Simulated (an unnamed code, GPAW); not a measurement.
# MoSeS (model structure): second-harmonic generation and kin

Aim: the second-order susceptibility of MoSeS (model structure), which has no centre of inversion. The cell was made here by substitution or stacking, whether or not such a phase is known. The cell is first relaxed with the unnamed code.

Program: GPAW 26.7.0. Level of theory: DFT, RPBE, plane-wave PAW (GPAW data sets), scalar-relativistic, independent-particle second-harmonic generation. Results are calculated unless marked as measured.

## (1) Set-up

The cell holds 3 atoms: 1 Mo, 1 Se and 1 S. Cell: a = 3.188 Å, b = 3.188 Å, c = 30.127 Å, α = 90.0°, β = 90.0°, γ = 120.0°. All W replaced by Mo in a single layer of WSeS. Vacuum lies along c. The height across the vacuum is the one that the program set for its solve, not the one typed.

## (2) Relaxation

Spectra hang on bond lengths, so the cell is first brought to its minimum.

This step: DFT, RPBE, plane-wave PAW, default files, scalar-relativistic, relaxation (unnamed code).

input.yaml

```yaml
crystal:
  lattice:
    - [3.1876830232, 0.0, 0.0]
    - [-1.5938415116, 2.7606144773, 0.0]
    - [0.0, 0.0, 19.22355968]
  atoms:
    - { symbol: Mo, position: [0.0, 0.0, 0.49562623] }
    - { symbol: Se, position: [0.3333333333, 0.6666666667, 0.58228409] }
    - { symbol: S, position: [0.3333333333, 0.6666666667, 0.41771591] }
  periodic: [true, true, false]
kpoints:
  mp_grid: { grid: [8, 8, 1] }
scf:
  occupations: { method: fermi_dirac, width: 0.05 }
hamiltonian:
  xc: rpbe
output:
  forces: true
  stress: true
relax:
  f_tol: 0.02
  max_steps: 50
  cell: {}
```

Run with:

```
> dft run input.yaml --threads 1 --pin off --max-ram 4096MiB --backend cpu --events-out ev --progress --plain --runs-dir out
```

Numbers of over 12 decimals in the logs are rounded to 6 here.

Output:

```text
[...]
F+E_penalty+E_count = -11345.98809625 eV   max|allowed force component| = 3.149e-3 eV/Å   (the final SCF, on the basis selected at the relaxed cell)
  cell:  # Å, volume = 280.4033 Å³
    - [3.278288, 3.3530446267542585e-18, 0]
    - [-1.639144, 2.839080, 0]
    - [0, 0, 30.127172]
  atoms:
    - { symbol: Mo, position: [-2.475741970292231e-17, 3.700743415524895e-17, 0.316168] }
    - { symbol: Se, position: [0.333333, 0.666667, 0.372771] }
    - { symbol: S, position: [0.333333, 0.666667, 0.265391] }
[key lines of the parts left out:]
SCF converged after 9 iterations
Free energy (F): -11345.988096 eV
Fermi energy:    -4.759420 eV
P = ½ c Tr σ = -0.0132 N/m
```

Elapsed: 28 s, on 1 thread of Arm Neoverse V2, shared host; peak memory 0.45 GiB.

With the open boundary the program solves in a cell lengthened to 30.1 Å along the normal; volumes below are of that cell.

Relaxation path:

| step | energy less that of the first step (eV) | largest force component (eV/Å) | volume (Å³) |
| --- | --- | --- | --- |
| 1 | 0.0000 | 1.2814 | 265.12 |
| 2 | -0.1327 | 0.6129 | 280.25 |
| 3 | -0.1452 | 0.1067 | 282.55 |
| 4 | -0.1466 | 0.0891 | 279.66 |
| 5 | -0.1468 | 0.0030 | 280.40 |
| 6* | -0.1473 | 0.0031 | 280.40 |

Relaxation steps marked * repeat the geometry before them on a plane-wave basis chosen anew for their cell, so energy and pressure can jump there.

Forces are held to the 6 operations that the run works with; a distortion that breaks them can't arise in this run.

| cell as run | before | after | change |
| --- | --- | --- | --- |
| a (Å) | 3.188 | 3.278 | +2.8 % |
| b (Å) | 3.188 | 3.278 | +2.8 % |

The atoms that moved most (Å, along periodic axes as changes of fractional coordinates times the final cell, across vacuum about the mean position):

| atom | dx | dy | dz | length |
| --- | --- | --- | --- | --- |
| Se2 | 0.000 | 0.000 | 0.037 | 0.037 |
| S3 | 0.000 | 0.000 | -0.035 | 0.035 |

The relaxed structure:

```xyz
3
Lattice="3.2783 0.0000 0.0000 -1.6391 2.8391 0.0000 0.0000 0.0000 30.1272" Properties=species:S:1:pos:R:3
Mo    0.0000    0.0000    9.5252
Se    0.0000    1.8927   11.2305
S     0.0000    1.8927    7.9955
```

The relaxation ends with a largest force component of 0.0031 eV/Å.

## (3) Ground state

The self-consistent density comes first; it also tells whether there is a gap, which decides the occupations and the need for a Drude term.

This step: DFT, RPBE, plane-wave PAW (GPAW data sets), scalar-relativistic, ground state (GPAW 26.7.0).

The cell differs from the one that the last finished run ended in (c 30.127 → 19.224 Å).

gs.py

```python
from ase import Atoms
from ase.dft.bandgap import bandgap
from gpaw import GPAW, PW, FermiDirac

atoms = Atoms(['Mo', 'Se', 'S'],
              cell=[[3.278287646403, 0.000000000000, 0.000000000000],
                    [-1.639143823201, 2.839080382698, 0.000000000000],
                    [0.000000000000, 0.000000000000, 19.223559680000]],
              scaled_positions=[[1.000000000000, 0.000000000000, 0.495434012000],
                                [0.333333333333, 0.666666666667, 0.584143424700],
                                [0.333333333333, 0.666666666667, 0.415856575300]],
              pbc=[True, True, False])
atoms.calc = GPAW(mode=PW(400), xc='RPBE', kpts={'size': (8, 8, 1), 'gamma': True},
                  occupations=FermiDirac(0.05), maxiter=150, txt='gs.txt')
print('energy (eV)', atoms.get_potential_energy())
print('Fermi level (eV)', atoms.calc.get_fermi_level())
print('valence electrons', atoms.calc.get_number_of_electrons())
print('gap (eV)', bandgap(atoms.calc, output=None)[0])
print('direct gap (eV)', bandgap(atoms.calc, direct=True, output=None)[0])
atoms.calc.write('gs.gpw')
```

Run with:

```
> OMP_NUM_THREADS=1 python gs.py
```

Output:

```text
__  _  _
 | _ |_)|_||  |
 |__||  | ||/\| - 26.7.0

Versions:
  Python: 3.12.14
  ASE:    3.29.0
  Numpy:  2.5.5
  Scipy:  1.18.1
  Libxc:  7.0.0

Input parameters:
  mode=PW(ecut=400.0),
  kpts=MonkhorstPack(size=(8, 8, 1), gamma=True),
  maxiter=150,
  occupations=Occupations(name='fermi-dirac', width=0.05, fixmagmom=False),
  xc=XC(name='RPBE')

Diagonalizing LCAO Hamiltonian
Converting LCAO to pw mode

         Se

[...]
|         18 |         4.026 |     0.000 |
|         19 |         4.447 |     0.000 |

Gap: 1.576 eV
Transition (v -> c):
  (s=0, k=0, n=12, [0.00, 0.00, 0.00]) -> (s=0, k=6, n=13, [0.38, 0.38, 0.00])
Direct/indirect transitions are different
Direct gap: 1.730 eV
Transition at: (s=0, k=6, n=12, [0.38, 0.38, 0.00])
vacuum-level: 4.265  # V

--- standard output ---
energy (eV) -19.921505
Fermi level (eV) -0.512620
valence electrons 26.0
gap (eV) 1.575574
direct gap (eV) 1.729808
[key lines of the parts left out:]
Converged in 12 steps
Free energy:     -19.921505
dipole moment: (-9.951563, -8.405550, 0.054635)  # |e|*Ang
```

Numbers from this step:

```
energy                 : -19.92 eV
Fermi energy           : -0.5126 eV
gap on the k-mesh      : 1.576 eV
direct gap on the mesh : 1.730 eV
electrons              : 26
```

There is a gap, 1.58 eV on this mesh (points off the mesh can give less).

## (4) Momentum matrix elements

Second-order sums need momentum matrix elements between all pairs of bands on a mesh that isn't folded by the point group.

This step: DFT, RPBE, plane-wave PAW (GPAW data sets), scalar-relativistic, bands at fixed density, momentum matrix elements (GPAW 26.7.0).

nlo.py

```python
from ase.dft.bandgap import bandgap
from gpaw import GPAW, FermiDirac
from gpaw.nlopt.matrixel import make_nlodata

calc = GPAW('gs.gpw').fixed_density(kpts={'size': (24, 24, 1), 'gamma': True}, nbands=32, convergence={'bands': 26},
                                    occupations=FermiDirac(0.001), symmetry={'point_group': False, 'time_reversal': True}, txt='nlo.txt')
print('gap (eV)', bandgap(calc, output=None)[0])
print('direct gap (eV)', bandgap(calc, direct=True, output=None)[0])
print('top band over the Fermi level (eV)', min(calc.get_eigenvalues(kpt=k)[25] for k in range(len(calc.get_ibz_k_points()))) - calc.get_fermi_level())
calc.write('nlo.gpw', mode='all')
make_nlodata('nlo.gpw', ni=1, nf=26).write('mml.npz')
```

Run with:

```
> OMP_NUM_THREADS=1 python nlo.py
```

Output:

```text
Diagonalizing LCAO Hamiltonian
Converting LCAO to pw mode
convergence criteria:
- Maximum integral of absolute [eigenst]ate change: 4e-08 eV^2 / valence electron
maximum number of iterations: 150

SCF iterations
|iter     |      energy | eigst |  dens |
|iter:   1||             | +2.26 |       |
|iter:   2||             | +1.06 |       |
|iter:   3||             | +0.07 |       |
[...]
|iter:   9||             | -6.11 |       |
|iter:  10||             | -6.94 |       |
|iter:  11||             | -7.54c|       |
SCF steps: 11
  __  _  _
 | _ |_)|_||  |
[...]
Versions:
  Python: 3.12.14
  ASE:    3.29.0
  Numpy:  2.5.5
  Scipy:  1.18.1
  Libxc:  7.0.0

Input parameters:
  mode=PW(ecut=400.0),
  convergence={'bands': 26},
  gpts=array([16, 16, 90]),
  kpts=MonkhorstPack(size=(24, 24, 1), gamma=True),
  maxiter=150,
  nbands=32,
  occupations=Occupations(name='fermi-dirac', width=0.001, fixmagmom=False),
  parallel={},
  symmetry=Symmetry(point_group=False),
  xc=XC(name='RPBE')

--- standard output ---
gap (eV) 1.425817
direct gap (eV) 1.477185
top band over the Fermi level (eV) 9.705096
Calculating momentum matrix elements for spin channel 0.
```

Read-outs, printed or worked out from the files:

| Item | Value |
| --- | --- |
| direct gap on the mesh | 1.477 eV |

## (5) Second-harmonic generation

The second-order response, which needs sums over three bands.

This step: DFT, RPBE, plane-wave PAW (GPAW data sets), scalar-relativistic, independent-particle second-harmonic generation (GPAW 26.7.0).

shg.py

```python
import numpy as np
from gpaw.mpi import world
from gpaw.nlopt.basic import NLOData
from gpaw.nlopt.shg import get_shg

nlodata = NLOData.load('mml.npz', comm=world)
w = np.linspace(0.05, 6, 121)
for pol in ['xxy', 'xxz', 'zxx', 'zzz']:
    x = get_shg(nlodata, freqs=w, eta=0.05, pol=pol, eshift=0, gauge='lg', out_name=f'shg_{pol}.npy')
    np.savetxt(f'shg_{pol}.txt', np.c_[w, x[1].real * 1e12, x[1].imag * 1e12], fmt='%.5g', header='eV, Re and Im chi(2) in pm/V')
```

Run with:

```
> OMP_NUM_THREADS=1 python shg.py
```

Output:

```text

--- standard output ---
Calculating SHG spectrum (in 1 cores).
Calculation in the lg gauge for element xxy.

Calculating SHG spectrum (in 1 cores).
Calculation in the lg gauge for element xxz.

Calculating SHG spectrum (in 1 cores).
Calculation in the lg gauge for element zxx.

Calculating SHG spectrum (in 1 cores).
Calculation in the lg gauge for element zzz.
```

Numbers from this step:

| Quantity | Value |
| --- | --- |
| largest chi(2) component at low energy | 151.4 nm pm/V |
| largest chi(2) at a resonance | 794.0 nm pm/V |

|χ(2)(−2ω;ω,ω)| against pump photon energy; values in nm pm/V:

| pump photon energy (eV) | xxy | xxz | zxx | zzz |
| --- | --- | --- | --- | --- |
| 0.25 | 166 | 5.92 | 16.0 | 6.87 |
| 0.50 | 236 | 7.60 | 17.5 | 6.99 |
| 0.75 | 589 | 19.7 | 23.1 | 7.24 |
| 1.00 | 322 | 18.2 | 9.81 | 4.80 |
| 1.25 | 411 | 39.8 | 57.5 | 8.59 |
| 1.50 | 546 | 143 | 105 | 89.0 |
| 1.75 | 558 | 121 | 160 | 63.0 |
| 2.00 | 597 | 114 | 147 | 49.6 |
| 2.25 | 546 | 162 | 330 | 28.5 |
| 2.50 | 623 | 106 | 446 | 76.7 |
| 2.75 | 731 | 135 | 264 | 103 |
| 3.00 | 433 | 67.2 | 239 | 109 |
| 3.25 | 188 | 61.8 | 276 | 114 |
| 3.50 | 56.5 | 37.1 | 193 | 25.4 |
| 3.75 | 85.1 | 87.5 | 57.4 | 43.5 |
| 4.00 | 127 | 102 | 44.2 | 11.2 |
| 4.25 | 57.4 | 111 | 58.2 | 107 |
| 4.50 | 41.6 | 70.2 | 84.5 | 74.8 |
| 4.75 | 49.8 | 50.2 | 126 | 89.4 |
| 5.00 | 59.7 | 11.7 | 126 | 185 |
| 5.25 | 93.0 | 39.0 | 105 | 46.5 |
| 5.50 | 88.8 | 42.7 | 111 | 56.4 |
| 5.75 | 64.7 | 71.1 | 64.6 | 47.0 |
| 6.00 | 54.3 | 33.9 | 16.4 | 86.5 |

## (6) Shift current

The shift current is the intrinsic part of the bulk photovoltaic effect.

This step: DFT, RPBE, plane-wave PAW (GPAW data sets), scalar-relativistic, independent-particle shift current (GPAW 26.7.0).

shift.py

```python
import numpy as np
from gpaw.mpi import world
from gpaw.nlopt.basic import NLOData
from gpaw.nlopt.shift import get_shift

nlodata = NLOData.load('mml.npz', comm=world)
w = np.linspace(0.0, 8, 121)
for pol in ['xxy', 'xxz', 'zxx', 'zzz']:
    x = get_shift(nlodata, freqs=w, eta=0.1, pol=pol, eshift=0, Etol=0.01, out_name=f'shift_{pol}.npy')
    np.savetxt(f'shift_{pol}.txt', np.c_[w, x[1].real * 1e6], fmt='%.5g', header='eV, sigma in uA/V^2')
```

Run with:

```
> OMP_NUM_THREADS=1 python shift.py
```

Output:

```text

--- standard output ---
Calculating shift current (in 1 cores).
Calculation for element xxy.

Calculating shift current (in 1 cores).
Calculation for element xxz.

Calculating shift current (in 1 cores).
Calculation for element zxx.

Calculating shift current (in 1 cores).
Calculation for element zzz.
```

This step gave:

| Quantity | Value |
| --- | --- |
| largest shift conductivity in size | 26.45 nm uA/V² |

Table of shift-current conductivity by photon energy; values in nm uA/V²:

| photon energy (eV) | xxy | xxz | zxx | zzz |
| --- | --- | --- | --- | --- |
| 0.0 | 0 | 0 | 0 | 0 |
| 0.5 | -0.176 | -0.0167 | 0.0155 | 5.5e-4 |
| 1.0 | -0.637 | -0.0502 | 0.0352 | 0.00110 |
| 1.5 | -8.74 | -0.375 | -0.216 | -0.00344 |
| 2.0 | -7.88 | -0.379 | 1.09 | -0.0270 |
| 2.5 | -6.71 | -3.66 | 5.34 | -0.0374 |
| 3.0 | -3.32 | -5.66 | 2.20 | 1.26 |
| 3.5 | -20.9 | -2.11 | -5.56 | -2.52 |
| 4.0 | -12.1 | -1.10 | -5.32 | -2.57 |
| 4.5 | -1.25 | 0.965 | -3.18 | -0.398 |
| 5.0 | 5.50 | 11.5 | -0.652 | -3.08 |
| 5.5 | 10.3 | -8.18 | 2.36 | -3.09 |
| 6.0 | 6.15 | 6.18 | 2.32 | 1.63 |
| 6.5 | 4.78 | -1.38 | 1.85 | 2.02 |
| 7.0 | 6.74 | 2.89 | 1.85 | 2.89 |
| 7.5 | 2.23 | 1.16 | 1.67 | 2.10 |
| 8.0 | -0.254 | 0.309 | 0.898 | 0.747 |

## (7) Broadening in the shift current, 0.2 eV

The broadening is typed; it stands in for lifetimes and for the finite mesh, and it sets peak heights.

shift.py

```python
import numpy as np
from gpaw.mpi import world
from gpaw.nlopt.basic import NLOData
from gpaw.nlopt.shift import get_shift

nlodata = NLOData.load('mml.npz', comm=world)
w = np.linspace(0.0, 8, 121)
for pol in ['xxy', 'xxz']:
    x = get_shift(nlodata, freqs=w, eta=0.2, pol=pol, eshift=0, Etol=0.01, out_name=f'shift_{pol}.npy')
    np.savetxt(f'shift_{pol}.txt', np.c_[w, x[1].real * 1e6], fmt='%.5g', header='eV, sigma in uA/V^2')
```

Run with:

```
> OMP_NUM_THREADS=1 python shift.py
```

Output:

```text

--- standard output ---
Calculating shift current (in 1 cores).
Calculation for element xxy.

Calculating shift current (in 1 cores).
Calculation for element xxz.
```

Read-outs, printed or worked out from the files:

```
largest shift conductivity in size : 18.13 nm uA/V²
```

Shift-current conductivity against photon energy; values in nm uA/V²:

| photon energy (eV) | xxy | xxz |
| --- | --- | --- |
| 0.0 | 0 | 0 |
| 0.2 | -0.122 | -0.0119 |
| 0.4 | -0.261 | -0.0252 |
| 0.6 | -0.442 | -0.0414 |
| 0.8 | -0.714 | -0.0634 |
| 1.0 | -1.19 | -0.0968 |
| 1.2 | -2.24 | -0.156 |
| 1.4 | -5.00 | -0.286 |
| 1.6 | -8.88 | -0.465 |
| 1.8 | -9.38 | -0.545 |
| 2.0 | -8.46 | -0.703 |
| 2.2 | -9.28 | -1.33 |
| 2.4 | -9.09 | -2.59 |
| 2.6 | -7.12 | -3.91 |
| 2.8 | -3.90 | -5.42 |
| 3.0 | -5.40 | -5.20 |
| 3.2 | -10.9 | -5.52 |
| 3.4 | -12.3 | -5.10 |
| 3.6 | -18.1 | -0.0238 |
| 3.8 | -14.4 | 1.25 |
| 4.0 | -11.3 | 0.752 |
| 4.2 | -8.36 | 4.23 |
| 4.4 | -4.03 | 5.94 |
| 4.6 | 1.22 | 3.56 |
| 4.8 | 5.55 | 5.68 |
| 5.0 | 5.34 | 9.38 |
| 5.2 | 5.64 | 11.9 |
| 5.4 | 7.90 | 2.86 |
| 5.6 | 7.57 | 1.83 |
| 5.8 | 6.47 | 4.60 |
| 6.0 | 5.47 | 4.29 |
| 6.2 | 4.03 | 1.92 |
| 6.4 | 4.15 | 0.0109 |
| 6.6 | 4.51 | 0.425 |
| 6.8 | 4.96 | 1.69 |
| 7.0 | 5.54 | 2.95 |
| 7.2 | 4.94 | 4.78 |
| 7.4 | 3.08 | 3.16 |
| 7.6 | 1.96 | 0.617 |
| 7.8 | 1.12 | 0.218 |
| 8.0 | 0.201 | 0.499 |

## (8) Results

```
largest chi(2) component at low energy (second-harmonic generation, xxy)     : 151 nm pm/V
largest shift conductivity in size (shift current)                           : 26.4 nm uA/V²
largest shift conductivity in size (broadening in the shift current, 0.2 eV) : 18.1 nm uA/V²
```

What this shows: The largest component at low energy is 151 nm pm/V; the highest resonance of the components run reaches 794 nm pm/V on the program's fine grid, a height that hangs on mesh and broadening. Heights and fine structure depend on the k-mesh and the broadening typed. These are independent-particle sums without local fields or excitons, and a gap that is too small makes χ(2) too large. The scripts print values over the cell's volume; the tables give them times the cell height, 1.92 nm.

[Machine, clock and banner lines and Python warnings are left out of the logs.]

[Logs are printed without paths, hosts, clocks, repeated set-up lines and the standing remarks that a program may print on its own settings, such as how far it seeks lower states.]

[Hosts, paths, dates, database ids (printed as entryN), source tags and the programs' standing remarks are cut or masked in the printed files.]
